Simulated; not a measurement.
# Angle-resolved view of monolayer H-MoTe2, strain +1 %, part 2 of 3

How far below the vacuum do the levels of monolayer H-MoTe2, strain +1 % lie, and where along the normal do they sit? Spin–orbit coupling is left out of the bands unless a step names it.

DFT, PBEsol, plane-wave PAW, scalar-relativistic; PAW set soft_1.

So far, gap on the k-mesh (eV): step 2 (the crystal that the slab is cut from) 0.737.

### Step 4. Layer-resolved bands, DOS and potential (continued)

A(k,E), total over k along the path and E. Zero: valence-band maximum.

Ten even steps from '_' (0.0 eV⁻¹) to '@' (4.6 eV⁻¹), each cell a mean:
```
----==--..__________________________..::--==++##==::--==----
________::::--==----==%%@@%%++--------....::====##==..______
__________________--##%%++####==::____..--::______::..______
--==------::__::==##--______::**++**++::____________--**==--
------++++++####**..____________==--==++====----======..::--
..::----==----..____________________::------========--==::..
::..____________________________________________________..::
..________________________________________________________..
::--------..____..--------------..________..----==--------::
________::******++==++**%%**++==**##++####++==--::__________
__..--==--__::--==++--::::::==++**++**====--::::====::::..__
--::..____--....----%%@@@@@@%%==..::--::....::::::::--::::--
______::==..----++**::______..**++____..------------::::____
########==--==++--______________::**::____________..--**####
..------==##==..__________________..++##--==--------==----..
--..__::--..::________________________::==..____________..--
####**==--::::::::..__________..--==----..::========--==####
____..____________..----==----::________::--______..::--..__
____________________________________________------::________
____________________________________________________________
____________________________________________________________
____________________________________________________________
```
Columns: k along the path (Å⁻¹) from 0 to 2.79; rows upwards: E (eV) from -7.18 to 4.13.

A(k,E), top over k along the path and E. Zero: valence-band maximum.

Ten even steps from '_' (0.00 eV⁻¹) to '@' (1.45 eV⁻¹), each cell a mean:
```
....::..____________________________....----==++--....::....
________....::------==%%@@%%==------::..__..::--++--________
__________________--**##++####==..____..::..______::..______
....::::::..__..--**::______::++====--..____________::--....
::::......::==++==..____________--::::--::..____________..::
______....::::..____________________........________________
____________________________________________________________
____________________________________________________________
____......______................__________..--::::......____
________..========----::::::----==++::------::....__________
__..::----__......::..........::::::++----::::::----::..____
::::..____::........--======--..__......__....::..::--::::::
______..--__::::----..________----______..::....::::::..____
######**--::----..______________..--..______________::++####
__----::--**--______________________==**----::::::::::::--__
::..__::--....________________________..--..____________..::
****++==::......::..____________::::::::..--========----****
____..____________..::::::::::..________..--______..::--..__
____________________________________________------::________
____________________________________________________________
____________________________________________________________
____________________________________________________________
```
Columns: k along the path (Å⁻¹) from 0 to 2.79; rows upwards: E (eV) from -7.18 to 4.13.

A(k,E), middle over k along the path and E. Zero: valence-band maximum.

Values in eV⁻¹, 12 rows by 16 columns, each cell a mean:
```
0.37 0.41 0.35 0.30 0.25 0.17 0.42 0.25 0.20 0.26 0.29 0.44 0.84 0.61 0.42 0.37
0.70 0.13 0.08 0.06 0.29 0.73 0.41 0.63 0.56 0.36 0.36 0.24 0.07 0.23 0.39 0.66
0.47 1.29 1.39 1.17 0.81 0.10 0.01 0.02 0.38 0.79 1.07 1.18 1.31 1.46 1.02 0.44
0.68 0.25 0.17 0.12 0.02 0.02 0.01 0.01 0.02 0.03 0.05 0.09 0.17 0.14 0.44 0.67
0.68 0.66 0.53 0.31 0.33 0.36 0.30 0.31 0.34 0.11 0.07 0.24 0.23 0.43 0.63 0.70
0.07 0.19 0.23 0.56 0.69 0.74 0.93 0.80 0.86 0.92 1.00 0.70 0.50 0.31 0.14 0.07
0.20 0.08 0.27 0.31 0.58 1.19 1.26 1.22 0.77 0.30 0.32 0.35 0.35 0.29 0.21 0.21
0.38 0.61 0.52 0.57 0.44 0.04 0.02 0.03 0.27 0.52 0.16 0.33 0.37 0.45 0.58 0.41
0.21 0.16 0.30 0.37 0.13 0.02 0.01 0.02 0.04 0.35 0.47 0.18 0.07 0.06 0.06 0.22
0.21 0.19 0.10 0.03 0.21 0.37 0.40 0.37 0.35 0.11 0.14 0.17 0.13 0.17 0.21 0.22
0.01 0.01 0.00 0.00 0.01 0.01 0.01 0.01 0.01 0.01 0.01 0.01 0.07 0.04 0.01 0.01
0.00 0.00 0.00 0.00 0.00 0.00 0.00 0.00 0.00 0.00 0.00 0.00 0.00 0.00 0.00 0.00
```
Columns: k along the path (Å⁻¹) from 0 to 2.79; rows upwards: E (eV) from -7.18 to 4.13.

Peaks of A(k,E) at the labelled points: for each region the eleven nearest the zero at most, each over 6 % of that point's highest, and the highest may be left out; weight and spread sum the levels within three half widths or 0.3 eV, so near peaks share levels. Peaks of the spectral function, the first 40 of 83 rows:

```tsv
point	weight on	E (eV)	A (1/eV)	weight near the peak	rms spread of levels (eV)
K	total	-4.5	6.933	2	0.083
K	total	-4.34	6.866	2	0.083
K	total	-3.8	6.367	1	0
K	total	-2.88	9.291	2	0.031
K	total	-1.64	6.272	1	0
K	total	0	6.389	1	0
K	total	1.04	6.403	1	0
K	total	2	6.334	1	0
K	total	2.58	6.437	1	0
K	total	4.14	6.357	1	0
K	top	-4.5	1.735	0.552	0.083
K	top	-4.34	2.069	0.552	0.083
K	top	-3.8	1.78	0.279	0
K	top	-2.88	3.102	0.626	0.03
K	top	-1.64	1.537	0.245	0
K	top	0	0.519	0.081	0
K	top	1.04	0.188	0.028	0
K	top	2	1.421	0.226	0
K	top	2.58	0.584	0.09	0
K	top	4.14	0.871	0.136	0
K	middle	-4.5	1.11	0.236	0.076
K	middle	-4.34	0.534	0.236	0.076
K	middle	-3.8	1.071	0.169	0
K	middle	-2.92	2.405	0.403	0.016
K	middle	-1.64	1.519	0.242	0
K	middle	0	4.562	0.716	0
K	middle	1.04	4.074	0.637	0
K	middle	2	2.359	0.369	0
K	middle	2.58	4.27	0.666	0
K	middle	4.14	2.519	0.396	0
Γ	total	-4.96	6.361	1	0
Γ	total	-1.74	13.33	3	0.075
Γ	total	-1.58	7.616	3	0.075
Γ	total	-0.92	12.87	2	0
Γ	total	-0.36	6.406	1	0
Γ	total	3.12	12.71	2	0
Γ	total	3.42	12.88	2	0
Γ	top	-4.96	1.409	0.222	0
Γ	top	-1.74	1.104	0.463	0.073
Γ	top	-1.58	2.124	0.463	0.073
```

The DOS has structure finer than the step of the table below, so its rows give means over 1 eV, whole bins alone (the curve runs from -14.4 to 5.85 eV). Peaks (eV: height): total -3.4: 5.17, -1.4: 5.93, 1.4: 5.22, 2.2: 5.10; Te 5p -4.4: 2.69, -3.4: 3.13, -1.4: 3.25, 3.6: 2.36; Mo 4d -0.5: 2.43, 1.4: 3.60, 1.7: 3.38, 2.2: 2.43; Te 5s -10.7: 2.80, -3.4: 0.386; Mo 5s -12.0: 0.226, -3.4: 0.250, 4.3: 0.405, 4.9: 0.459.

* holds the states left over by the projection beside any projected weight of its own. Table of DOS by E, zero at the valence-band maximum; means over each step; values in states/eV/cell:

```tsv
E (eV)	total	Te 5p	Mo 4d	Te 5s	Mo 5s	Mo 5p*	Te 4d
-13	0.0599	9.0e-4	2.1e-4	0.0366	0.0221	4.1e-5	1.3e-6
-12	0.686	0.0290	0.00915	0.477	0.166	0.00350	4.5e-5
-11	2.21	0.100	0.145	1.85	0.102	0.0184	2.6e-4
-10	1.04	0.0161	0.141	0.879	0.00282	0.00379	9.3e-5
-9	0	0	0	0	0	0	0
-8	0	0	0	0	0	0	0
-7	0	0	0	0	0	0	0
-6	0.00648	0.00470	8.1e-4	1.2e-4	7.7e-4	8.5e-5	1.6e-6
-5	1.35	0.911	0.271	0.0388	0.112	0.0194	6.7e-4
-4	2.03	1.35	0.552	0.0551	0.0418	0.0306	9.4e-4
-3	3.11	1.91	0.905	0.155	0.0899	0.0547	0.00167
-2	2.49	1.25	1.15	0.0405	0.0143	0.0354	0.00162
-1	3.72	2.00	1.55	0.0696	0.0199	0.0796	0.00166
0	1.28	0.421	0.816	0.00850	0.0119	0.0259	4.6e-4
1	1.06	0.253	0.755	0.00625	0.0240	0.0243	3.3e-4
2	3.77	1.30	2.18	0.0888	0.0477	0.147	0.00168
3	1.66	0.927	0.595	0.0459	0.00215	0.0924	7.1e-4
4	1.86	0.805	0.613	0.0640	0.141	0.235	7.2e-4
5	1.50	0.0869	0.0341	0.0166	0.242	1.12	3.3e-4
```

Sums over each group's atoms; a table of it gives point samples, which can step over narrow peaks. Table of DOS of the group by E, zero at the valence-band maximum; 7 of 8 lines; values in states/eV:

```tsv
E (eV)	layer 2: Mo 4d	layer 1: Te 5p	layer 3: Te 5p	layer 1: Te 5s	layer 3: Te 5s	layer 2: Mo 5s	layer 1: Te 4d
-14	0	0	0	0	0	0	0
-13	0	1.6e-6	1.6e-6	1.1e-4	1.1e-4	1.4e-4	2.9e-9
-12	0.00736	0.0143	0.0143	0.203	0.203	0.171	1.9e-5
-11	0.126	0.0561	0.0561	0.862	0.862	0.111	1.2e-4
-10	0.0763	0.00136	0.00136	0.209	0.209	5.1e-6	1.2e-5
-9	0	0	0	0	0	0	0
-8	0	0	0	0	0	0	0
-7	0	0	0	0	0	0	0
-6	0	0	0	0	0	0	0
-5	0.203	0.391	0.391	0.0181	0.0181	0.111	2.6e-4
-4	0.393	0.461	0.461	0.0129	0.0129	0.00734	3.1e-4
-3	0.648	0.750	0.750	0.0592	0.0592	0.0645	5.9e-4
-2	1.01	0.624	0.624	0.0136	0.0136	0.0216	8.5e-4
-1	0.928	0.759	0.759	0.0216	0.0216	0.0184	5.9e-4
0	0.459	0.0731	0.0731	3.9e-4	3.9e-4	0.00807	8.2e-5
1	0.194	0.0149	0.0149	5.6e-5	5.6e-5	0.0137	1.9e-5
2	1.83	0.593	0.593	0.0445	0.0445	0.0381	8.6e-4
3	0.423	0.352	0.352	0.0195	0.0195	0.00395	2.4e-4
4	0.387	0.214	0.214	0.0276	0.0276	0.0849	1.6e-4
5	0.0487	0.0625	0.0625	0.00899	0.00899	0.343	2.4e-4
```

This run's widths, added to any smearing of the DOS itself: Gaussian 0.35 eV, Lorentzian 0.2 eV plus 0.03 an eV of depth. Intensity against binding energy, zero at the valence-band maximum; values in % of the maximum within 13 eV:

```tsv
binding energy (eV)	21.2 eV	60 eV	1486.7 eV	2150 eV	8047.8 eV
-1.0	2.51	2.57	2.49	2.43	1.17
-0.5	5.44	5.82	5.18	4.91	2.15
0.0	32.3	37.2	29.1	26.3	9.69
0.5	92.2	99.1	85.6	80.1	33.0
1.0	82.8	76.2	82.1	81.9	40.1
1.5	92.6	86.8	92.2	91.8	45.2
2.0	67.1	64.7	65.6	64.5	30.4
2.5	72.5	67.5	72.1	71.7	35.2
3.0	65.6	54.2	71.4	74.9	42.7
3.5	55.8	44.8	63.3	67.4	40.5
4.0	45.0	34.9	48.3	50.9	28.7
4.5	58.1	44.0	62.9	66.8	38.1
5.0	28.4	20.3	32.1	34.8	21.0
5.5	9.70	6.86	11.3	12.3	7.66
6.0	3.20	2.61	3.96	4.30	2.83
6.5	1.82	1.68	2.53	2.77	2.00
7.0	1.27	1.35	2.08	2.32	1.85
7.5	0.983	1.25	2.01	2.28	2.01
8.0	0.837	1.33	2.24	2.59	2.49
8.5	0.798	1.64	2.89	3.41	3.48
9.0	0.915	2.47	4.50	5.37	5.73
9.5	1.53	5.18	9.57	11.5	12.6
10.0	4.82	18.3	33.5	40.2	44.6
10.5	9.04	37.4	71.5	86.5	96.6
11.0	6.01	30.5	62.4	76.1	85.8
11.5	-	18.5	39.9	49.1	55.7
12.0	-	10.0	22.0	27.1	30.8
12.5	-	5.60	12.3	15.1	17.2
13.0	-	2.33	4.94	6.06	6.82
13.5	-	1.23	2.50	3.04	3.37
14.0	-	0.812	1.61	1.95	2.14
```

Maxima picked by a test of local sharpness, so broad peaks and shoulders can be missing; peaks within 0.45 eV of a curve's cut are left out. Valence peaks, by row:

```tsv
photon energy (eV)	binding energy (eV)	height (% of the maximum within 13 eV)	main shell	its share (%)
21.2	10.53	9.09	Mo 4d	78.39
21.2	4.378	61.71	Te 5p	60.08
21.2	3.228	68.13	Te 5p	57.46
21.2	2.478	72.56	Mo 4d	55.37
21.2	1.328	100	Mo 4d	53.92
21.2	0.5778	93.77	Mo 4d	65.54
60	10.58	37.99	Te 5s	70.99
60	4.328	47.23	Mo 4d	75.47
60	3.228	55.89	Mo 4d	74.62
60	2.378	69.11	Mo 4d	86.19
60	1.378	92.48	Mo 4d	84.76
60	0.5278	100	Mo 4d	90.68
1487	10.63	73.69	Te 5s	89.12
1487	4.378	66.27	Te 5p	65.22
1487	3.278	76.64	Te 5p	59.73
1487	2.628	72.97	Te 5p	56.03
1487	1.328	100	Te 5p	53.56
1487	0.5778	87.96	Mo 4d	54.72
2150	10.63	89.3	Te 5s	91.97
2150	4.378	70.08	Te 5p	72.74
2150	3.278	81.29	Te 5p	66.43
2150	2.728	74.56	Te 5p	67
2150	1.328	100	Te 5p	63.18
2150	0.6278	83.5	Te 5p	54.79
8048	10.63	100	Te 5s	97.24
8048	4.378	39.5	Te 5p	82.94
8048	3.278	48.52	Te 5p	71.53
8048	1.328	49.72	Te 5p	81.67
```

From the valence-band maximum. Planar mean, electrostatic potential against z:

z (Å), planar mean, electrostatic potential (eV) and a bar from the least value:
```
      0.0        5.0 ##############################
      0.5        5.0 ##############################
      1.0        5.0 ##############################
      1.5        5.0 ##############################
      2.0        5.0 ##############################
      2.5        5.0 ##############################
      3.0        5.0 ##############################
      3.5        5.0 ##############################
      4.0        5.0 ##############################
      4.5        5.0 ##############################
      5.0        5.0 ##############################
      5.5        4.8 ##############################
      6.0        4.1 ############################
      6.5        1.2 #######################
      7.0       -6.1 ###########
      7.5       -6.1 ###########
      8.0       -7.3 #########
      8.5       -5.1 #############
      9.0      -11.4 ##
      9.5      -12.5 
     10.0       -5.9 ###########
     10.5       -6.9 ##########
     11.0       -6.1 ###########
     11.5       -6.5 ##########
     12.0       -0.2 #####################
     12.5        3.8 ############################
     13.0        4.7 #############################
     13.5        4.9 ##############################
     14.0        5.0 ##############################
     14.5        5.0 ##############################
     15.0        5.0 ##############################
     15.5        5.0 ##############################
     16.0        5.0 ##############################
     16.5        5.0 ##############################
     17.0        5.0 ##############################
     17.5        5.0 ##############################
     18.0        5.0 ##############################
```

The run (SCF, states at listed k-points and DOS, PBEsol, Te2Mo, 3 atoms, k-mesh 12×12×1, cutoff 420 eV) took 11 s on 4 threads of Arm Neoverse V1, shared host.

(Continued in part 3 of 3.)

[Logs are printed without paths, hosts, clocks, repeated set-up lines and the standing remarks that a program may print on its own settings, such as how far it seeks lower states.]

[Hosts, paths, dates, database ids (printed as entryN), source tags and the programs' standing remarks are cut or masked in the printed files.]

[Maps of the electrostatic potential energy from the program leave out the sawtooth potential of an applied field or a dipole correction, so their vacuum need not be flat; work functions include it.]
